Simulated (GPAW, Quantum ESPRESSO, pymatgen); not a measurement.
# CsAu: relaxed cells against the measured structure, part 2 of 2

The experiment: a structure determination of CsAu (Zeitschrift fuer Anorganische und Allgemeine Chemie 619 1095 1993; from the Crystallography Open Database) gives coordinates of symmetry Pm-3m and, in the standard setting, a = 4.2580 Å, at 293 K. The entry comes from a compilation or from a paper whose title names another subject. Of 1 other database entry left by a screen for date, conditions and known doubts (one for each paper, copies merged, outliers from papers on other subjects dropped), 1 agrees within 0.3 % on the edges; its volume differs by +0.3 %. The calculations give a static lattice, without the thermal and zero-point expansion that the measured cell holds, so a cell somewhat smaller than measured can be the better one. How near does each level of theory come, and at what cost?

Plane-wave DFT relaxations.

So far, conv a (Å): step 2 (PBEsol, the base run (Quantum ESPRESSO, GBRV 1.5 ultrasoft)) 4.15; step 3 (LDA) 4.03; step 4 (vdW-DF-cx) 4.18.

### Step 6. rVV10

Level of this step: DFT, rVV10, plane waves, GBRV 1.5 ultrasoft potentials, scalar-relativistic, no spin, cell and ions relaxed at zero pressure, no thermal or zero-point expansion (Quantum ESPRESSO).

rVV10 joins a stiff exchange to a nonlocal correlation term; it runs on the PBE potentials.

pw.in

```
&control
  calculation = 'vc-relax'
  pseudo_dir = './'
  outdir = './tmp'
  disk_io = 'none'
  tstress = .true.
  tprnfor = .true.
  forc_conv_thr = 3.89e-04
  etot_conv_thr = 1.0e-4
  nstep = 60
/
&system
  ibrav = 0
  nat = 2
  ntyp = 2
  ecutwfc = 40
  ecutrho = 240
  occupations = 'smearing'
  smearing = 'fd'
  degauss = 0.00367
  input_dft = 'rvv10'
/
&electrons
  conv_thr = 1.0e-08
  mixing_beta = 0.4
  electron_maxstep = 120
/
&ions
/
&cell
  press_conv_thr = 0.15
/
ATOMIC_SPECIES
  Cs 132.905 cs_pbe_v1.uspp.F.UPF
  Au 196.967 au_pbe_v1.uspp.F.UPF
CELL_PARAMETERS angstrom
  4.25800000 0.00000000 0.00000000
  0.00000000 4.25800000 0.00000000
  0.00000000 0.00000000 4.25800000
ATOMIC_POSITIONS crystal
  Cs 0.50000000 0.50000000 0.50000000
  Au 0.00000000 0.00000000 0.00000000
K_POINTS automatic
  8 8 8 0 0 0
```

Started as:

```sh
$ OMP_NUM_THREADS=1 mpirun -n 4 pw.x -nk 4 -in pw.in > pw.x.log
```

The log of the run:

```text
[banner, memory and clock lines left out]
Program PWSCF v.7.5 starts

          URL

     IMPORTANT: XC functional enforced from input :
     Exchange-correlation= RVV10
                           (   1   4  13   4  26   0   0)
     Any further DFT definition will be discarded
     Please, verify this is what you really want

     Message from routine setup:
     using ibrav=0 with symmetry is DISCOURAGED, use correct ibrav instead

     G-vector sticks info
[...]
Total force =     0.000000     Total SCF correction =     0.000000

     Computing stress (Cartesian axis) and pressure

          total   stress  (Ry/bohr**3)                   (kbar)     P=        0.09
[...]
0.00000000   0.00000058   0.00000000            0.00        0.09        0.00
   0.00000000   0.00000000   0.00000058            0.00        0.00        0.09

     Message from routine punch:
     Nothing written, as per user request (disk_io='none')

     [... timings left out ...]
[key lines of the parts left out:]
!    total energy              =    -178.38608995 Ry
the Fermi energy is     6.5734 ev
convergence has been achieved in  15 iterations
```

It took 50 s on 4 MPI ranks of Arm Neoverse V2, shared host; peak memory 0.63 GiB.

Conventional cell: a = 4.2304 Å (-0.65 %); volume 37.854 Å³ an atom.

rVV10: volume error -1.9 %, against -7.2 % for PBEsol; the edges move by 1.84 % at most.

### Step 7. rev-vdW-DF2

rev-vdW-DF2 pairs the second vdW-DF kernel with a softer exchange; it runs on the PBE potentials.

pw.in, as its differences from that of step 6:

```diff
@@ -20,3 +20,3 @@
   degauss = 0.00367
-  input_dft = 'rvv10'
+  input_dft = 'vdw-df2-b86r'
 /
```

The log of the run:

```text
[banner, memory and clock lines left out]
Program PWSCF v.7.5 starts

          URL

     IMPORTANT: XC functional enforced from input :
     Exchange-correlation= VDW-DF2-B86R
                           (   1   4  26   0   2   0   0)
     Any further DFT definition will be discarded
     Please, verify this is what you really want

     Message from routine setup:
     using ibrav=0 with symmetry is DISCOURAGED, use correct ibrav instead

[...]
0.00000000   0.00000000   0.00000003            0.00        0.00        0.00

     Message from routine punch:
     Nothing written, as per user request (disk_io='none')

     [... timings left out ...]
Note: The following floating-point exceptions are signalling: IEEE_UNDERFLOW_FLAG
Note: The following floating-point exceptions are signalling: IEEE_UNDERFLOW_FLAG
Note: The following floating-point exceptions are signalling: IEEE_UNDERFLOW_FLAG
Note: The following floating-point exceptions are signalling: IEEE_UNDERFLOW_FLAG
[key lines of the parts left out:]
!    total energy              =    -177.92333010 Ry
the Fermi energy is     6.4452 ev
convergence has been achieved in  13 iterations
```

Elapsed: 62 s, on 4 MPI ranks; peak memory 0.58 GiB.

Conventional cell: a = 4.2440 Å (-0.33 %); volume 38.219 Å³ an atom.

rev-vdW-DF2: volume error -1.0 %, against -7.2 % for PBEsol; the edges move by 2.17 % at most.

### Step 8. LDA (GPAW)

LDA is run once more in GPAW, as an independent check.

run.py

```python
from ase import Atoms
from ase.constraints import FixSymmetry
from ase.filters import FrechetCellFilter
from ase.optimize import BFGS
from ase.parallel import parprint
from gpaw import GPAW, PW, FermiDirac

atoms = Atoms(["Cs", "Au"],
              cell=[[4.258, 0.0, 0.0], [0.0, 4.258, 0.0], [0.0, 0.0, 4.258]],
              scaled_positions=[[0.5, 0.5, 0.5], [0.0, 0.0, 0.0]],
              pbc=True)
atoms.calc = GPAW(mode=PW(700), xc="LDA", kpts={"size": (8, 8, 8), "gamma": True},
                  occupations=FermiDirac(0.05), convergence={"density": 1e-6}, maxiter=150, txt="gpaw.txt")
atoms.set_constraint(FixSymmetry(atoms))
opt = BFGS(FrechetCellFilter(atoms), trajectory="relax.traj")
done = opt.run(fmax=0.01, steps=60)
parprint("converged:", done)
parprint("cell:", atoms.cell.cellpar().round(5))
parprint("pressure (GPa): %.3f" % (-atoms.get_stress()[:3].mean() * 160.21766))
```

Started as:

```sh
$ OMP_NUM_THREADS=1 mpirun -n 4 gpaw python run.py > run.log
```

The log of the run:

```text
Step     Time          Energy          fmax
BFGS:    0 --:--:--       -5.702896        0.518883
BFGS:    1 --:--:--       -5.713463        0.488880
BFGS:    2 --:--:--       -5.766799        0.209144
BFGS:    3 --:--:--       -5.778320        0.047164
BFGS:    4 --:--:--       -5.778240        0.003436
converged: True
cell: [ 4.05304  4.05304  4.05304 90.      90.      90.     ]
pressure (GPa): -0.017
```

Conventional cell: a = 4.0530 Å (-4.81 %); volume 33.290 Å³ an atom.

LDA (GPAW): volume error -13.8 %, against -15.1 % for LDA; the edges move by 0.51 % at most; the session doesn't test why, and the cutoff of that run wasn't checked.

### Step 9. PBEsol-D3(BJ)

A dispersion term is added to PBEsol, to see how much it pulls the cell in.

pw.in, as its differences from that of step 7:

```diff
@@ -20,3 +20,5 @@
   degauss = 0.00367
-  input_dft = 'vdw-df2-b86r'
+  vdw_corr = 'dft-d3'
+  dftd3_version = 4
+  dftd3_threebody = .false.
 /
@@ -33,4 +35,4 @@
 ATOMIC_SPECIES
-  Cs 132.905 cs_pbe_v1.uspp.F.UPF
-  Au 196.967 au_pbe_v1.uspp.F.UPF
+  Cs 132.905 cs_pbesol_v1.uspp.F.UPF
+  Au 196.967 au_pbesol_v1.uspp.F.UPF
 CELL_PARAMETERS angstrom
```

Started as:

```sh
$ OMP_NUM_THREADS=1 mpirun -n 4 pw.x -nk 4 -in pw.in > pw.x.log
```

The log of the run:

```text
[banner, memory and clock lines left out]
Program PWSCF v.7.5 starts

          URL

     Message from routine setup:
     using ibrav=0 with symmetry is DISCOURAGED, use correct ibrav instead

     G-vector sticks info

     bravais-lattice index     =            0
     lattice parameter (alat)  =       8.0465  a.u.
     unit-cell volume          =     520.9710 (a.u.)^3
     number of atoms/cell      =            2
[...]
0.00000000   0.00000000   0.00000219            0.00        0.00        0.32

     Message from routine punch:
     Nothing written, as per user request (disk_io='none')

     [... timings left out ...]
Note: The following floating-point exceptions are signalling: IEEE_UNDERFLOW_FLAG
Note: The following floating-point exceptions are signalling: IEEE_UNDERFLOW_FLAG
Note: The following floating-point exceptions are signalling: IEEE_UNDERFLOW_FLAG
Note: The following floating-point exceptions are signalling: IEEE_UNDERFLOW_FLAG
[key lines of the parts left out:]
!    total energy              =    -177.72140165 Ry
the Fermi energy is     8.2278 ev
convergence has been achieved in  23 iterations
```

The job ended after 52 s (4 MPI ranks; peak memory 0.56 GiB).

Conventional cell: a = 4.0156 Å (-5.69 %); volume 32.376 Å³ an atom.

PBEsol-D3(BJ): volume error -16.1 %, against -7.2 % for PBEsol; the edges move by 3.33 % at most.

### Step 10. Side by side

```
          run  Δa (%)  ΔV (%)  wall time
       PBEsol   -2.45    -7.2       52 s
          LDA   -5.30   -15.1       47 s
    vdW-DF-cx   -1.86    -5.5       71 s
        rVV10   -0.65    -1.9       50 s
  rev-vdW-DF2   -0.33    -1.0       62 s
   LDA (GPAW)   -4.81   -13.8          -
PBEsol-D3(BJ)   -5.69   -16.1       52 s
```

Quantum ESPRESSO times are on 4 MPI ranks of Arm Neoverse V2, shared host.

### Step 11. Summary of results

```yaml
measured_volume: 38.600 Å³ an atom
range_over_the_levels_shown_base_settings: -16.1 to -1.0 %
a_rev_vdw_df2: 4.2440 Å (measured 4.2580 Å)
```

Among the levels shown here at base settings, second runs of a level in another program or with other potentials apart, nearest the measured volume is rev-vdW-DF2 (-1.0 %) and furthest PBEsol-D3(BJ) (-16.1 %). Thermal and zero-point motion add to the measured volume, from a few tenths of a percent in stiff or open networks to a few percent in soft salts, soft metals and crystals of the lightest elements, and a static lattice lacks it, so the fair target lies somewhat below the measured value, by an amount that wasn't calculated. The other entries differ from the reference by up to 0.3 % in volume. The order among levels that lie close together is therefore not settled, and convergence was looked at for the base level at most. PBEsol adds 7.9 points of volume to LDA, and both lie below the measurement. Dispersion changes the volume by -9.0 points in PBEsol-D3(BJ). LDA (GPAW) lands +1.3 points from the LDA run in Quantum ESPRESSO; the session doesn't test why, and the cutoff of that run wasn't checked. No run shown here has spin-orbit coupling, which can matter for elements this heavy. Among the Quantum ESPRESSO levels shown, wall times run from 47 s (LDA) to 71 s (vdW-DF-cx); they depend on the number of relaxation steps and on a shared host as well as on the functional. The series held 8 more runs that this account leaves out, of which 2 used unsound settings on purpose. Their results may lie outside the ranges given here.

[Logs are printed without paths, hosts, clocks, repeated set-up lines and the standing remarks that a program may print on its own settings, such as how far it seeks lower states.]

[Hosts, paths, dates, database ids (printed as entryN), source tags and the programs' standing remarks are cut or masked in the printed files.]

[Quantum ESPRESSO's closing line is left out.]
